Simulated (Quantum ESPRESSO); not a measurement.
# Magnetic state of K2MnS2 from several starts

Does K2MnS2 prefer parallel or opposed moments?

Main program and level: Quantum ESPRESSO 7.5; LDA with U = 4 eV on Mn d (ortho-atomic projectors); plane waves with GBRV 1.5 LDA potentials, no spin-orbit coupling.

The experiments to compare with:

“Incommensurate magnetism in K2MnS2-xSex and prospects for tunable frustration in a triangular lattice of pseudo-1D spin chains” (2019, arxiv:1905.03318) reports for K2MnS2, orthorhombic K2MnS2 type, by single-crystal neutron diffraction (needle-shaped crystal grown in sulfur-charged H2/Ar flow, 4 K): moment (total refined ordered moment per Mn, cycloid in ab plane) 2.279 μB [ordered moment of an incommensurate cycloid, strongly reduced from the 5.92 muB expected …].

## (1) The starting structure

It takes space group Ibam (No. 72, orthorhombic). The conventional cell has a = 6.932 Å, b = 12.636 Å, c = 6.179 Å, α = 90.00°, β = 90.00°, γ = 90.00°. Nearest to K lie 6 S at 3.15 to 3.79 Å and 2 Mn at 3.40 Å and 2 K at 3.76 Å. Mn has 4 S at 2.44 Å nearest. Nearest to S lie 2 Mn at 2.44 Å and 6 K at 3.15 to 3.79 Å. Farther neighbours and most contacts between anions are not listed.

The cell comes from the Crystallography Open Database.

## (2) Start 1: ferro ++

The signs are those of the starting moments on the seeded atoms, the atoms that are given a moment.

Input file pw.in:

```
&CONTROL
  calculation = 'scf'
  prefix = 'pwscf'
  outdir = './tmp'
  pseudo_dir = './pseudo'
  disk_io = 'nowf'
/
&SYSTEM
  ibrav = 0
  celldm(1) = 8
  nat = 10
  ntyp = 3
  ecutwfc = 40
  ecutrho = 280
  nbnd = 64
  occupations = 'smearing'
  smearing = 'fd'
  degauss = 0.00367493
  nspin = 2
  starting_magnetization(1) = 0
  starting_magnetization(2) = 0.3
  starting_magnetization(3) = 0
/
&ELECTRONS
  conv_thr = 2d-08
  electron_maxstep = 150
  mixing_beta = 0.3
/
ATOMIC_SPECIES
K      39.0983 k_lda_v1.4.uspp.F.UPF
Mn     54.9380 mn_lda_v1.5.uspp.F.UPF
S      32.0600 s_lda_v1.4.uspp.F.UPF
CELL_PARAMETERS alat
  -0.8187238434941    1.4924112069232    0.7297886077539
   0.8187238434941   -1.4924112069232    0.7297886077539
   0.8187238434941    1.4924112069232   -0.7297886077539
ATOMIC_POSITIONS crystal
K       0.1478000000    0.3450000000    0.4928000000
K       0.8522000000    0.6550000000    0.5072000000
K       0.3522000000    0.8450000000    0.1972000000
K       0.6478000000    0.1550000000    0.8028000000
Mn      0.2500000000    0.2500000000    0.0000000000
Mn      0.7500000000    0.7500000000    0.0000000000
S       0.8965000000    0.1953000000    0.0918000000
S       0.1035000000    0.8047000000    0.9082000000
S       0.6035000000    0.6953000000    0.2988000000
S       0.3965000000    0.3047000000    0.7012000000
K_POINTS automatic
4 4 4 0 0 0
HUBBARD {ortho-atomic}
U Mn-3d 4.0000
```

Launch:

```
$ OMP_NUM_THREADS=1 mpirun -n 4 pw.x -nk 4 -in pw.in > pw.out
```

Log:

```text
Program PWSCF v.7.5 starts

     Message from routine setup:
     using ibrav=0 with symmetry is DISCOURAGED, use correct ibrav instead

     K-points division:     npool     =       4
     Subspace diagonalization in iterative solution of the eigenvalue problem:

     G-vector sticks info
     --------------------
     sticks:   dense  smooth     PW     G-vecs:    dense   smooth      PW
     Sum        3547    2025    639               144487    62453   10977

     Using Slab Decomposition

     bravais-lattice index     =            0
     lattice parameter (alat)  =       8.0000  a.u.
     unit-cell volume          =    1826.2195 (a.u.)^3
     number of atoms/cell      =           10
     number of atomic types    =            3
     number of electrons       =        90.00
     number of Kohn-Sham states=           64
     kinetic-energy cutoff     =      40.0000  Ry
     charge density cutoff     =     280.0000  Ry
     scf convergence threshold =      2.0E-08
     mixing beta               =       0.3000
     number of iterations used =            8  plain     mixing
     Exchange-correlation=  SLA  PZ   NOGX NOGC
                           (   1   1   0   0   0   0   0)
     Hubbard projectors: ortho-atomic
     Hubbard parameters of DFT+U (Dudarev formulation) in eV:
     U(Mn-3d) =  4.0000

     Internal variables: lda_plus_u =T, lda_plus_u_kind = 0

     Internal variables: orbital_resolved =F, hub_pot_fix =F, apply_U = F

     celldm(1)=   8.000000  celldm(2)=   0.000000  celldm(3)=   0.000000
     celldm(4)=   0.000000  celldm(5)=   0.000000  celldm(6)=   0.000000

     crystal axes: (cart. coord. in units of alat)
               a(1) = (  -0.818724   1.492411   0.729789 )
               a(2) = (   0.818724  -1.492411   0.729789 )
               a(3) = (   0.818724   1.492411  -0.729789 )

     reciprocal axes: (cart. coord. in units 2 pi/alat)
               b(1) = ( -0.000000  0.335028  0.685130 )
               b(2) = (  0.610707  0.000000  0.685130 )
               b(3) = (  0.610707  0.335028  0.000000 )

     PseudoPot. # 1 for K  read from file:
     k_lda_v1.4.uspp.F.UPF
     Pseudo is Ultrasoft + core correction, Zval =  9.0
     Generated by new atomic code, or converted to UPF format
     Using radial grid of  841 points,  6 beta functions with:
                l(1) =   0
                l(2) =   0
                l(3) =   1
                l(4) =   1
                l(5) =   2
                l(6) =   2
     Q(r) pseudized with  6 coefficients,  rinner =    1.500   1.500   1.500
                                                       1.500   1.500

     PseudoPot. # 2 for Mn read from file:
     mn_lda_v1.5.uspp.F.UPF
     Pseudo is Ultrasoft + core correction, Zval = 15.0
     Generated by new atomic code, or converted to UPF format
     Using radial grid of  859 points,  6 beta functions with:
                l(1) =   0
                l(2) =   0
                l(3) =   1
                l(4) =   1
                l(5) =   2
                l(6) =   2
     Q(r) pseudized with  8 coefficients,  rinner =    0.950   0.950   0.950
                                                       0.950   0.950

     PseudoPot. # 3 for S  read from file:
     s_lda_v1.4.uspp.F.UPF
     Pseudo is Ultrasoft + core correction, Zval =  6.0
     Generated by new atomic code, or converted to UPF format
     Using radial grid of  907 points,  6 beta functions with:
                l(1) =   0
                l(2) =   0
                l(3) =   1
                l(4) =   1
                l(5) =   2
                l(6) =   2
     Q(r) pseudized with  8 coefficients,  rinner =    1.300   1.300   1.300
                                                       1.300   1.300

     atomic species   valence    mass     pseudopotential
     K                 9.00    39.09830     K ( 1.00)
     Mn               15.00    54.93800     Mn( 1.00)
     S                 6.00    32.06000     S ( 1.00)

     Starting magnetic structure
     atomic species   magnetization
     K               0.000
     Mn              0.300
     S               0.000

      8 Sym. Ops., with inversion, found ( 4 have fractional translation)

   Cartesian axes

     site n.     atom                  positions (alat units)
         1        K      tau(   1) = (   0.5649195   0.4411568   0.0000000  )
         2        K      tau(   2) = (   0.2538044   1.0512545   0.7297886  )
         3        K      tau(   3) = (   0.5649195  -0.4411568   0.7297886  )
         4        K      tau(   4) = (   0.2538044   1.9335680   0.0000000  )
         5        Mn     tau(   5) = (   0.0000000   0.0000000   0.3648943  )
         6        Mn     tau(   6) = (  -0.0000000   0.0000000   1.0946829  )
         7        S      tau(   7) = (  -0.4989303   1.1834821   0.7297886  )
         8        S      tau(   8) = (   1.3176542   0.3089291  -0.0000000  )
         9        S      tau(   9) = (   0.3197935   0.3089291   0.7297886  )
        10        S      tau(  10) = (   0.4989303   1.1834821  -0.0000000  )

     number of k points=    18  Fermi-Dirac smearing, width (Ry)=  0.0037
                       cart. coord. in units 2pi/alat
        k(    1) = (   0.0000000   0.0000000   0.0000000), wk =   0.0156250
        k(    2) = (   0.1526766   0.0837571   0.0000000), wk =   0.0625000
        k(    3) = (  -0.3053533  -0.1675142   0.0000000), wk =   0.0312500
        k(    4) = (   0.1526766   0.0000000   0.1712825), wk =   0.0625000
        k(    5) = (   0.3053533   0.0837571   0.1712825), wk =   0.1250000
        [... 13 further k-points ...]

     Dense  grid:   144487 G-vectors     FFT dimensions: (  80,  80,  80)

     Smooth grid:    62453 G-vectors     FFT dimensions: (  60,  60,  60)

     Check: negative core charge=   -0.000015
     Generating pointlists ...
     new r_m :   0.3074 (alat units)  2.4593 (a.u.) for type    1
     new r_m :   0.2373 (alat units)  1.8982 (a.u.) for type    2
     new r_m :   0.2373 (alat units)  1.8982 (a.u.) for type    3

     Initial potential from superposition of free atoms

     starting charge      86.9886, renormalised to      90.0000

     STARTING HUBBARD OCCUPATIONS:

     =================== HUBBARD OCCUPATIONS ===================
     ------------------------ ATOM    5 ------------------------
     Tr[ns(  5)] (up, down, total) =   5.00000  0.00000  5.00000
     Atomic magnetic moment for atom   5 =   5.00000
     [... lines left out ...]
     ------------------------ ATOM    6 ------------------------
     Tr[ns(  6)] (up, down, total) =   5.00000  0.00000  5.00000
     Atomic magnetic moment for atom   6 =   5.00000
     [... lines left out ...]
     Number of occupied Hubbard levels =   10.0000

     Atomic wfc used for Hubbard projectors are orthogonalized

     Starting wfcs are   74 randomized atomic wfcs

     Self-consistent Calculation

     iteration #  1     ecut=    40.00 Ry     beta= 0.30
     Davidson diagonalization with overlap
     ethr =  1.00E-02,  avg # of iterations =  7.4

     =================== HUBBARD OCCUPATIONS ===================
     ------------------------ ATOM    5 ------------------------
     Tr[ns(  5)] (up, down, total) =   4.64247  0.13561  4.77808
     Atomic magnetic moment for atom   5 =   4.50686
     [... lines left out ...]
     ------------------------ ATOM    6 ------------------------
     Tr[ns(  6)] (up, down, total) =   4.64247  0.13561  4.77808
     Atomic magnetic moment for atom   6 =   4.50686
     [... lines left out ...]
     Number of occupied Hubbard levels =    9.5562

     total energy              =    -746.50306250 Ry
     estimated scf accuracy    <       2.98866260 Ry

     total magnetization       =     9.98 Bohr mag/cell
     absolute magnetization    =    10.05 Bohr mag/cell

     iteration #  2     ecut=    40.00 Ry     beta= 0.30
     Davidson diagonalization with overlap
     ethr =  3.32E-03,  avg # of iterations =  2.1

     total energy              =    -747.03512845 Ry
     estimated scf accuracy    <       0.22655869 Ry

     total magnetization       =    10.00 Bohr mag/cell
     absolute magnetization    =    10.05 Bohr mag/cell

     iteration #  3     ecut=    40.00 Ry     beta= 0.30
     Davidson diagonalization with overlap
     ethr =  2.52E-04,  avg # of iterations =  8.8

     total energy              =    -747.07991808 Ry
     estimated scf accuracy    <       0.05770871 Ry

     total magnetization       =    10.00 Bohr mag/cell
     absolute magnetization    =    10.03 Bohr mag/cell

     [... further iterations left out ...]

     iteration #  9     ecut=    40.00 Ry     beta= 0.30
     Davidson diagonalization with overlap
     ethr =  1.66E-08,  avg # of iterations =  5.8

     negative rho (up, down):  0.000E+00 6.541E-04

     total energy              =    -747.09133588 Ry
     estimated scf accuracy    <       0.00001359 Ry

     total magnetization       =    10.00 Bohr mag/cell
     absolute magnetization    =    10.05 Bohr mag/cell

     iteration # 10     ecut=    40.00 Ry     beta= 0.30
     Davidson diagonalization with overlap
     ethr =  1.51E-08,  avg # of iterations =  1.9

     negative rho (up, down):  0.000E+00 6.546E-04

     total energy              =    -747.09133705 Ry
     estimated scf accuracy    <       0.00000130 Ry

     total magnetization       =    10.00 Bohr mag/cell
     absolute magnetization    =    10.05 Bohr mag/cell

     iteration # 11     ecut=    40.00 Ry     beta= 0.30
     Davidson diagonalization with overlap
     ethr =  1.44E-09,  avg # of iterations =  7.1

     negative rho (up, down):  0.000E+00 6.547E-04

     total energy              =    -747.09133793 Ry
     estimated scf accuracy    <       0.00000005 Ry

     total magnetization       =    10.00 Bohr mag/cell
     absolute magnetization    =    10.05 Bohr mag/cell

     iteration # 12     ecut=    40.00 Ry     beta= 0.30
     Davidson diagonalization with overlap
     ethr =  5.15E-11,  avg # of iterations = 10.2

     negative rho (up, down):  0.000E+00 6.544E-04

     Magnetic moment per site  (integrated on atomic sphere of radius R)
     atom   1 (R=0.307)  charge=  7.8792  magn=  0.0131
     atom   2 (R=0.307)  charge=  7.8792  magn=  0.0131
     atom   3 (R=0.307)  charge=  7.8792  magn=  0.0131
     atom   4 (R=0.307)  charge=  7.8792  magn=  0.0131
     atom   5 (R=0.237)  charge= 12.9724  magn=  4.2498
     atom   6 (R=0.237)  charge= 12.9724  magn=  4.2498
     atom   7 (R=0.237)  charge=  4.1781  magn=  0.0582
     atom   8 (R=0.237)  charge=  4.1781  magn=  0.0582
     atom   9 (R=0.237)  charge=  4.1781  magn=  0.0582
     atom  10 (R=0.237)  charge=  4.1781  magn=  0.0582

     End of self-consistent calculation

     =================== HUBBARD OCCUPATIONS ===================
     ------------------------ ATOM    5 ------------------------
     Tr[ns(  5)] (up, down, total) =   4.94131  0.36073  5.30203
     Atomic magnetic moment for atom   5 =   4.58058
     [... lines left out ...]
     ------------------------ ATOM    6 ------------------------
     Tr[ns(  6)] (up, down, total) =   4.94131  0.36073  5.30203
     Atomic magnetic moment for atom   6 =   4.58058
     [... lines left out ...]
     Number of occupied Hubbard levels =   10.6041

     [... lines left out ...]
     the Fermi energy is     5.5612 ev

!    total energy              =    -747.09133802 Ry
     estimated scf accuracy    <       0.00000001 Ry
     smearing contrib. (-TS)   =      -0.00000000 Ry
     internal energy E=F+TS    =    -747.09133802 Ry

     The total energy is F=E-TS. E is the sum of the following terms:
     one-electron contribution =    -514.81990347 Ry
     hartree contribution      =     279.90967180 Ry
     xc contribution           =    -122.10063419 Ry
     ewald contribution        =    -390.19478083 Ry
     Hubbard energy            =       0.11430867 Ry

     total magnetization       =    10.00 Bohr mag/cell
     absolute magnetization    =    10.05 Bohr mag/cell

     convergence has been achieved in  12 iterations

=------------------------------------------------------------------------------=
   JOB DONE.
=------------------------------------------------------------------------------=
```

Wall time 1.9 min (4 MPI ranks of AMD EPYC 9R14 (Zen 4), shared host); peak memory 1.5 GiB; 7.5 min of CPU time.

Spin moment in the atom's sphere by atom:

| atom | spin moment in the atom's sphere (μB) |
| --- | --- |
| K1 | 0.01 |
| K2 | 0.01 |
| K3 | 0.01 |
| K4 | 0.01 |
| Mn5 | 4.25 |
| Mn6 | 4.25 |
| S7 | 0.06 |
| S8 | 0.06 |
| S9 | 0.06 |
| S10 | 0.06 |

Read from the output:

```yaml
smearing_term_ts: 7.02e-10 eV
magnetization: 10 μB
absolute_magnetization: 10.05 μB
final_state: ferromagnetic
```

(Continued in part 2 of 2.)

[Logs and program files are shortened in this print: banners, set-up blocks, solver, clock and traceback lines can be left out without a mark of their own.]

[Logs are printed without paths, hosts, clocks, repeated set-up lines and the standing remarks that a program may print on its own settings, such as how far it seeks lower states.]

[Hosts, paths, dates, database ids (printed as entryN), source tags and the programs' standing remarks are cut or masked in the printed files.]

[Where a cell is said to come from a database of computed structures, the database is the Materials Project.]
